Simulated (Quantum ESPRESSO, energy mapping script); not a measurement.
# FeSb: J from the energies of magnetic orders

How strongly do the moments of FeSb couple under PBE, QE, GBRV? The plan is to run several orders and fit a Heisenberg model.

Calculated with Quantum ESPRESSO 7.5; PBE; plane waves, collinear spin, no spin–orbit coupling.

The database entry behind the starting cell differs from later determinations by our own check (0.1 to 0.3 % short, probably kX units), so it need not match the best structure at ambient conditions.

## Step 1: The starting structure

It takes space group P6_3/mmc (No. 194, hexagonal). Conventional cell: a = 4.060 Å, b = 4.060 Å, c = 5.130 Å, α = 90.00°, β = 90.00°, γ = 120.00°. Nearest to Fe lie 2 Fe at 2.56 Å and 6 Sb at 2.67 Å. Nearest to Sb lie 6 Fe at 2.67 Å. Farther neighbours are not listed.

A plain semilocal functional is the cheapest rung. It tends to spread open shells too far. These runs use Quantum ESPRESSO.

## Step 2: Probe run

One run in the crystal's own cell, under PBE, Quantum ESPRESSO with GBRV potentials, shows which elements keep a moment. Transition or f elements with 0.3 μB or more enter the spin model; moments induced on other atoms do not.

pw.in

```
&control
  calculation = 'scf'
  prefix = 'pw'
  outdir = './tmp/'
  pseudo_dir = './pseudo/'
  verbosity = 'low'
/
&system
  ibrav = 0
  nat = 4
  ntyp = 2
  ecutwfc = 45
  ecutrho = 360
  nbnd = 47
  occupations = 'smearing'
  smearing = 'fd'
  degauss = 0.00734986
  nspin = 2
  starting_magnetization(1) = 0.1750
/
&electrons
  conv_thr = 1.0e-08
  electron_maxstep = 120
  mixing_beta = 0.3
  mixing_mode = 'plain'
/
ATOMIC_SPECIES
  Fe 55.8450 Fe.upf
  Sb 121.7600 Sb.upf
CELL_PARAMETERS angstrom
  4.06000000 0.00000000 0.00000000
  -2.03000000 3.51606314 0.00000000
  0.00000000 0.00000000 5.13000000
ATOMIC_POSITIONS crystal
  Fe 0.00000000 0.00000000 0.00000000
  Fe 0.00000000 0.00000000 0.50000000
  Sb 0.33333333 0.66666667 0.25000000
  Sb 0.66666667 0.33333333 0.75000000
K_POINTS automatic
  10 10 7 0 0 0
```

On the command line:

```sh
> OMP_NUM_THREADS=1 mpirun -n 4 pw.x -nk 4 -in pw.in > pw.out
```

Output:

```text
Program PWSCF v.7.5 starts
[...]
unit-cell volume          =     494.1931 (a.u.)^3
     number of atoms/cell      =            4
[...]
number of electrons       =        62.00
     number of Kohn-Sham states=           47
     kinetic-energy cutoff     =      45.0000  Ry
     charge density cutoff     =     360.0000  Ry
     scf convergence threshold =      1.0E-08
[...]
Exchange-correlation=  SLA  PW   PBX  PBC
[...]
atomic species   magnetization
[...]
24 Sym. Ops., with inversion, found (12 have fractional translation)
[...]
number of k points=    56  Fermi-Dirac smearing, width (Ry)=  0.0073
[...]
iteration #  1     ecut=    45.00 Ry     beta= 0.30
[...]
total energy              =    -868.84153648 Ry
     estimated scf accuracy    <       8.35467475 Ry
     total magnetization       =     3.55 Bohr mag/cell
     absolute magnetization    =     4.13 Bohr mag/cell
     iteration #  2     ecut=    45.00 Ry     beta= 0.30
[...]
total energy              =    -869.26537422 Ry
     estimated scf accuracy    <      11.29483655 Ry
     total magnetization       =     0.75 Bohr mag/cell
     absolute magnetization    =     1.38 Bohr mag/cell
     iteration #  3     ecut=    45.00 Ry     beta= 0.30
[...]
total energy              =    -870.46464466 Ry
     estimated scf accuracy    <       0.74168110 Ry
     total magnetization       =     3.66 Bohr mag/cell
     absolute magnetization    =     4.26 Bohr mag/cell
[...]
total energy              =    -870.58469954 Ry
[...]
iteration # 15     ecut=    45.00 Ry     beta= 0.30
[...]
total energy              =    -870.58469961 Ry
     estimated scf accuracy    <       0.00000003 Ry
     total magnetization       =     3.24 Bohr mag/cell
     absolute magnetization    =     3.90 Bohr mag/cell
     iteration # 16     ecut=    45.00 Ry     beta= 0.30
[...]
Magnetic moment per site  (integrated on atomic sphere of radius R)
     atom   1 (R=0.261)  charge= 14.6282  magn=  1.7472
     atom   2 (R=0.261)  charge= 14.6282  magn=  1.7472
     atom   3 (R=0.271)  charge= 12.1517  magn= -0.0714
     atom   4 (R=0.271)  charge= 12.1517  magn= -0.0714
     End of self-consistent calculation
     Number of k-points >= 100: set verbosity='high' to print the bands.
     the Fermi energy is    14.3465 ev
!    total energy              =    -870.58469964 Ry
     estimated scf accuracy    <          7.5E-09 Ry
     smearing contrib. (-TS)   =      -0.01133383 Ry
     internal energy E=F+TS    =    -870.57336581 Ry
     The total energy is F=E-TS. E is the sum of the following terms:
     one-electron contribution =    -440.03495365 Ry
     hartree contribution      =     256.31622948 Ry
     xc contribution           =    -146.71460619 Ry
     ewald contribution        =    -540.14003544 Ry
     total magnetization       =     3.24 Bohr mag/cell
     absolute magnetization    =     3.90 Bohr mag/cell
     convergence has been achieved in  16 iterations
=------------------------------------------------------------------------------=
   JOB DONE.
=------------------------------------------------------------------------------=
```

It took 86 s on 4 MPI ranks of Arm Neoverse V2, shared host; peak memory 0.7 GiB; 5.7 min of CPU time.

Spin moment in the sphere by atom:

| atom | spin moment in the sphere (μB) |
| --- | --- |
| Fe1 | 1.75 |
| Fe2 | 1.75 |
| Sb3 | -0.07 |
| Sb4 | -0.07 |

The run ends ferromagnetic; Fe carries the moments.

## Step 3: Run 1 (parallel; cell A, 4 atoms)

The parallel order is the zero of energy for this cell and mesh.

The potential files are GBRV's for PBE; pw.x takes the functional from them.

pw.in is that of step 2.

Output:

```text
[banner, memory and clock lines left out]
Program PWSCF v.7.5 starts
[...]
unit-cell volume          =     494.1931 (a.u.)^3
     number of atoms/cell      =            4
[...]
number of electrons       =        62.00
     number of Kohn-Sham states=           47
     kinetic-energy cutoff     =      45.0000  Ry
     charge density cutoff     =     360.0000  Ry
     scf convergence threshold =      1.0E-08
[...]
Exchange-correlation=  SLA  PW   PBX  PBC
[...]
atomic species   magnetization
[...]
24 Sym. Ops., with inversion, found (12 have fractional translation)
[...]
number of k points=    56  Fermi-Dirac smearing, width (Ry)=  0.0073
[...]
iteration #  1     ecut=    45.00 Ry     beta= 0.30
[...]
total energy              =    -868.84153648 Ry
     estimated scf accuracy    <       8.35467475 Ry
     total magnetization       =     3.55 Bohr mag/cell
     absolute magnetization    =     4.13 Bohr mag/cell
     iteration #  2     ecut=    45.00 Ry     beta= 0.30
[...]
total energy              =    -869.26537422 Ry
     estimated scf accuracy    <      11.29483655 Ry
     total magnetization       =     0.75 Bohr mag/cell
     absolute magnetization    =     1.38 Bohr mag/cell
     iteration #  3     ecut=    45.00 Ry     beta= 0.30
[...]
total energy              =    -870.46464466 Ry
     estimated scf accuracy    <       0.74168110 Ry
     total magnetization       =     3.66 Bohr mag/cell
     absolute magnetization    =     4.26 Bohr mag/cell
     iteration #  4     ecut=    45.00 Ry     beta= 0.30
[...]
total energy              =    -870.58157624 Ry
     estimated scf accuracy    <       0.01459781 Ry
     total magnetization       =     3.41 Bohr mag/cell
     absolute magnetization    =     4.03 Bohr mag/cell
     iteration #  5     ecut=    45.00 Ry     beta= 0.30
[...]
total energy              =    -870.58402503 Ry
     estimated scf accuracy    <       0.00323843 Ry
     total magnetization       =     3.45 Bohr mag/cell
     absolute magnetization    =     4.09 Bohr mag/cell
     iteration #  6     ecut=    45.00 Ry     beta= 0.30
[...]
total energy              =    -870.58452370 Ry
     estimated scf accuracy    <       0.00037973 Ry
     total magnetization       =     3.39 Bohr mag/cell
     absolute magnetization    =     4.05 Bohr mag/cell
     iteration #  7     ecut=    45.00 Ry     beta= 0.30
[...]
total energy              =    -870.58461522 Ry
     estimated scf accuracy    <       0.00009289 Ry
     total magnetization       =     3.35 Bohr mag/cell
     absolute magnetization    =     4.02 Bohr mag/cell
     iteration #  8     ecut=    45.00 Ry     beta= 0.30
[...]
total energy              =    -870.58463990 Ry
     estimated scf accuracy    <       0.00006520 Ry
     total magnetization       =     3.33 Bohr mag/cell
     absolute magnetization    =     4.00 Bohr mag/cell
     iteration #  9     ecut=    45.00 Ry     beta= 0.30
[...]
total energy              =    -870.58468620 Ry
     estimated scf accuracy    <       0.00003420 Ry
     total magnetization       =     3.28 Bohr mag/cell
     absolute magnetization    =     3.95 Bohr mag/cell
     iteration # 10     ecut=    45.00 Ry     beta= 0.30
[...]
total energy              =    -870.58468717 Ry
     estimated scf accuracy    <       0.00003547 Ry
     total magnetization       =     3.28 Bohr mag/cell
     absolute magnetization    =     3.95 Bohr mag/cell
     iteration # 11     ecut=    45.00 Ry     beta= 0.30
[...]
total energy              =    -870.58468345 Ry
     estimated scf accuracy    <       0.00000879 Ry
     total magnetization       =     3.27 Bohr mag/cell
     absolute magnetization    =     3.94 Bohr mag/cell
     iteration # 12     ecut=    45.00 Ry     beta= 0.30
[...]
total energy              =    -870.58469893 Ry
     estimated scf accuracy    <       0.00000087 Ry
     total magnetization       =     3.25 Bohr mag/cell
     absolute magnetization    =     3.91 Bohr mag/cell
     iteration # 13     ecut=    45.00 Ry     beta= 0.30
[...]
total energy              =    -870.58469910 Ry
     estimated scf accuracy    <       0.00000048 Ry
     total magnetization       =     3.24 Bohr mag/cell
     absolute magnetization    =     3.91 Bohr mag/cell
     iteration # 14     ecut=    45.00 Ry     beta= 0.30
[...]
total energy              =    -870.58469954 Ry
     estimated scf accuracy    <       0.00000005 Ry
     total magnetization       =     3.24 Bohr mag/cell
     absolute magnetization    =     3.90 Bohr mag/cell
     iteration # 15     ecut=    45.00 Ry     beta= 0.30
[...]
total energy              =    -870.58469961 Ry
     estimated scf accuracy    <       0.00000003 Ry
     total magnetization       =     3.24 Bohr mag/cell
     absolute magnetization    =     3.90 Bohr mag/cell
     iteration # 16     ecut=    45.00 Ry     beta= 0.30
[...]
Magnetic moment per site  (integrated on atomic sphere of radius R)
     atom   1 (R=0.261)  charge= 14.6282  magn=  1.7472
     atom   2 (R=0.261)  charge= 14.6282  magn=  1.7472
     atom   3 (R=0.271)  charge= 12.1517  magn= -0.0714
     atom   4 (R=0.271)  charge= 12.1517  magn= -0.0714
     End of self-consistent calculation
     Number of k-points >= 100: set verbosity='high' to print the bands.
     the Fermi energy is    14.3465 ev
!    total energy              =    -870.58469964 Ry
     estimated scf accuracy    <          7.5E-09 Ry
     smearing contrib. (-TS)   =      -0.01133383 Ry
     internal energy E=F+TS    =    -870.57336581 Ry
     The total energy is F=E-TS. E is the sum of the following terms:
     one-electron contribution =    -440.03495365 Ry
     hartree contribution      =     256.31622948 Ry
     xc contribution           =    -146.71460619 Ry
     ewald contribution        =    -540.14003544 Ry
     total magnetization       =     3.24 Bohr mag/cell
     absolute magnetization    =     3.90 Bohr mag/cell
     convergence has been achieved in  16 iterations
```

It took 86 s on 4 MPI ranks; peak memory 0.62 GiB.

Spin moment in the sphere by atom:

| atom | spin moment in the sphere (μB) |
| --- | --- |
| Fe1 | 1.75 |
| Fe2 | 1.75 |
| Sb3 | -0.07 |
| Sb4 | -0.07 |

The run ends ferromagnetic.

## Step 4: Run 2 (compensated +−; cell A, 4 atoms)

This order reverses 2 of the 2 neighbours at 2.56 Å and 0 of the 6 neighbours at 4.06 Å, counted for an average magnetic atom.

pw.in, as its differences from that of step 3:

```diff
@@ -10,6 +10,6 @@
   nat = 4
-  ntyp = 2
+  ntyp = 3
   ecutwfc = 45
   ecutrho = 360
-  nbnd = 47
+  nbnd = 44
   occupations = 'smearing'
@@ -19,2 +19,3 @@
   starting_magnetization(1) = 0.1750
+  starting_magnetization(2) = -0.1750
 /
@@ -27,3 +28,4 @@
 ATOMIC_SPECIES
-  Fe 55.8450 Fe.upf
+  Fe1 55.8450 Fe.upf
+  Fe2 55.8450 Fe.upf
   Sb 121.7600 Sb.upf
@@ -34,4 +36,4 @@
 ATOMIC_POSITIONS crystal
-  Fe 0.00000000 0.00000000 0.00000000
-  Fe 0.00000000 0.00000000 0.50000000
+  Fe1 0.00000000 0.00000000 0.00000000
+  Fe2 0.00000000 0.00000000 0.50000000
   Sb 0.33333333 0.66666667 0.25000000
```

Output:

```text
[banner, memory and clock lines left out]
Program PWSCF v.7.5 starts
[...]
unit-cell volume          =     494.1931 (a.u.)^3
     number of atoms/cell      =            4
[...]
number of electrons       =        62.00
     number of Kohn-Sham states=           44
     kinetic-energy cutoff     =      45.0000  Ry
     charge density cutoff     =     360.0000  Ry
     scf convergence threshold =      1.0E-08
[...]
Exchange-correlation=  SLA  PW   PBX  PBC
[...]
atomic species   magnetization
[...]
12 Sym. Ops., with inversion, found
[...]
number of k points=    80  Fermi-Dirac smearing, width (Ry)=  0.0073
[...]
iteration #  1     ecut=    45.00 Ry     beta= 0.30
[...]
total energy              =    -868.69041453 Ry
     estimated scf accuracy    <       8.65265355 Ry
     total magnetization       =    -0.00 Bohr mag/cell
     absolute magnetization    =     3.90 Bohr mag/cell
     iteration #  2     ecut=    45.00 Ry     beta= 0.30
[...]
total energy              =    -869.23746813 Ry
     estimated scf accuracy    <      12.13555486 Ry
     total magnetization       =    -0.00 Bohr mag/cell
     absolute magnetization    =     1.17 Bohr mag/cell
     iteration #  3     ecut=    45.00 Ry     beta= 0.30
[...]
total energy              =    -870.44699263 Ry
     estimated scf accuracy    <       0.65625877 Ry
     total magnetization       =    -0.00 Bohr mag/cell
     absolute magnetization    =     3.98 Bohr mag/cell
[...]
total energy              =    -870.56132613 Ry
[...]
iteration # 21     ecut=    45.00 Ry     beta= 0.30
[...]
total energy              =    -870.56132606 Ry
     estimated scf accuracy    <       0.00000005 Ry
     total magnetization       =     0.00 Bohr mag/cell
     absolute magnetization    =     2.89 Bohr mag/cell
     iteration # 22     ecut=    45.00 Ry     beta= 0.30
[...]
Magnetic moment per site  (integrated on atomic sphere of radius R)
     atom   1 (R=0.261)  charge= 14.6377  magn=  1.3136
     atom   2 (R=0.261)  charge= 14.6378  magn= -1.3130
     atom   3 (R=0.271)  charge= 12.1462  magn= -0.0000
     atom   4 (R=0.271)  charge= 12.1462  magn= -0.0000
     End of self-consistent calculation
     Number of k-points >= 100: set verbosity='high' to print the bands.
     the Fermi energy is    14.3408 ev
!    total energy              =    -870.56132613 Ry
     estimated scf accuracy    <          6.3E-09 Ry
     smearing contrib. (-TS)   =      -0.01569236 Ry
     internal energy E=F+TS    =    -870.54563377 Ry
     The total energy is F=E-TS. E is the sum of the following terms:
     one-electron contribution =    -440.12572249 Ry
     hartree contribution      =     256.37433656 Ry
     xc contribution           =    -146.65421240 Ry
     ewald contribution        =    -540.14003544 Ry
     total magnetization       =     0.00 Bohr mag/cell
     absolute magnetization    =     2.89 Bohr mag/cell
     convergence has been achieved in  22 iterations
```

The job ended after 2.5 min (4 MPI ranks; peak memory 0.78 GiB).

Spin moment in the sphere by atom:

| atom | spin moment in the sphere (μB) |
| --- | --- |
| Fe1 | 1.31 |
| Fe2 | -1.31 |
| Sb3 | 0.00 |
| Sb4 | 0.00 |

The run ends antiferromagnetic, 173.83 meV a magnetic atom above the parallel order of its cell (energies taken at zero occupation width, not the printed F).

## Step 5: Run 3 (parallel; cell B, 8 atoms)

A new cell needs its own zero of energy.

pw.in

```
&control
  calculation = 'scf'
  prefix = 'pw'
  outdir = './tmp/'
  pseudo_dir = './pseudo/'
  verbosity = 'low'
/
&system
  ibrav = 0
  nat = 8
  ntyp = 2
  ecutwfc = 45
  ecutrho = 360
  nbnd = 89
  occupations = 'smearing'
  smearing = 'fd'
  degauss = 0.00734986
  nspin = 2
  starting_magnetization(1) = 0.1750
/
&electrons
  conv_thr = 2.0e-08
  electron_maxstep = 120
  mixing_beta = 0.3
  mixing_mode = 'plain'
/
ATOMIC_SPECIES
  Fe 55.8450 Fe.upf
  Sb 121.7600 Sb.upf
CELL_PARAMETERS angstrom
  4.06000000 0.00000000 0.00000000
  2.03000000 -3.51606314 -5.13000000
  2.03000000 3.51606314 -5.13000000
ATOMIC_POSITIONS crystal
  Fe 0.00000000 0.00000000 0.00000000
  Fe 0.50000000 0.50000000 0.50000000
  Fe 0.25000000 0.75000000 0.75000000
  Fe 0.75000000 0.25000000 0.25000000
  Sb 0.12500000 0.54166667 0.20833333
  Sb 0.62500000 0.04166667 0.70833333
  Sb 0.87500000 0.45833333 0.79166667
  Sb 0.37500000 0.95833333 0.29166667
K_POINTS automatic
  10 10 10 0 0 0
```

Output:

```text
Program PWSCF v.7.5 starts
[...]
unit-cell volume          =     988.3862 (a.u.)^3
     number of atoms/cell      =            8
[...]
number of electrons       =       124.00
     number of Kohn-Sham states=           89
     kinetic-energy cutoff     =      45.0000  Ry
     charge density cutoff     =     360.0000  Ry
     scf convergence threshold =      2.0E-08
[...]
Exchange-correlation=  SLA  PW   PBX  PBC
[...]
total energy              =   -1741.16551755 Ry
     estimated scf accuracy    <       0.01529071 Ry
     total magnetization       =     6.91 Bohr mag/cell
     absolute magnetization    =     8.18 Bohr mag/cell
     iteration #  6     ecut=    45.00 Ry     beta= 0.30
[...]
total energy              =   -1741.16337767 Ry
     estimated scf accuracy    <       0.19481317 Ry
     total magnetization       =     6.88 Bohr mag/cell
     absolute magnetization    =     8.16 Bohr mag/cell
     iteration #  7     ecut=    45.00 Ry     beta= 0.30
```

The job ended after 15 min (4 MPI ranks; peak memory 4.6 GiB).

The run was stopped unfinished when the time set aside for it ran out, so what it printed is not taken as a result.

## Step 6: Order 4: parallel, cell C of 8 atoms

A new cell needs its own zero of energy.

pw.in

```
&control
  calculation = 'scf'
  prefix = 'pw'
  outdir = './tmp/'
  pseudo_dir = './pseudo/'
  verbosity = 'low'
/
&system
  ibrav = 0
  nat = 8
  ntyp = 2
  ecutwfc = 45
  ecutrho = 360
  nbnd = 89
  occupations = 'smearing'
  smearing = 'fd'
  degauss = 0.00734986
  nspin = 2
  starting_magnetization(1) = 0.1750
/
&electrons
  conv_thr = 2.0e-08
  electron_maxstep = 120
  mixing_beta = 0.3
  mixing_mode = 'plain'
/
ATOMIC_SPECIES
  Fe 55.8450 Fe.upf
  Sb 121.7600 Sb.upf
CELL_PARAMETERS angstrom
  -4.06000000 0.00000000 0.00000000
  0.00000000 0.00000000 -5.13000000
  0.00000000 -7.03212628 0.00000000
ATOMIC_POSITIONS crystal
  Fe 0.50000000 0.00000000 0.50000000
  Fe 0.00000000 0.00000000 0.00000000
  Fe 0.50000000 0.50000000 0.50000000
  Fe 0.00000000 0.50000000 0.00000000
  Sb 0.50000000 0.75000000 0.16666667
  Sb 0.00000000 0.75000000 0.66666667
  Sb 0.00000000 0.25000000 0.33333333
  Sb 0.50000000 0.25000000 0.83333333
K_POINTS automatic
  9 7 5 0 0 0
```

Output:

```text
[banner, memory and clock lines left out]
Program PWSCF v.7.5 starts
[...]
unit-cell volume          =     988.3862 (a.u.)^3
     number of atoms/cell      =            8
[...]
number of electrons       =       124.00
     number of Kohn-Sham states=           89
     kinetic-energy cutoff     =      45.0000  Ry
     charge density cutoff     =     360.0000  Ry
[...]
internal energy E=F+TS    =   -1741.14693486 Ry
     The total energy is F=E-TS. E is the sum of the following terms:
     one-electron contribution =    -880.07073638 Ry
     hartree contribution      =     512.63316664 Ry
     xc contribution           =    -293.42929424 Ry
     ewald contribution        =   -1080.28007088 Ry
     total magnetization       =     6.48 Bohr mag/cell
     absolute magnetization    =     7.81 Bohr mag/cell
     convergence has been achieved in  21 iterations
[key lines of the parts left out:]
!    total energy              =   -1741.16947975 Ry
the Fermi energy is    14.3471 ev
```

Elapsed: 12 min, on 4 MPI ranks; peak memory 2 GiB; 49 min of CPU time.

The run ends ferromagnetic. For each magnetic atom its energy differs from the parallel run of the first cell by -0.48 meV, an error that one common reference would have brought in.

(Continued in part 2 of 2.)

[Logs and program files are shortened in this print: banners, set-up blocks, solver, clock and traceback lines can be left out without a mark of their own.]

[Logs are printed without paths, hosts, clocks, repeated set-up lines and the standing remarks that a program may print on its own settings, such as how far it seeks lower states.]

[Hosts, paths, dates, database ids (printed as entryN), source tags and the programs' standing remarks are cut or masked in the printed files.]

[Where a cell is said to come from a database of computed structures, the database is the Materials Project.]
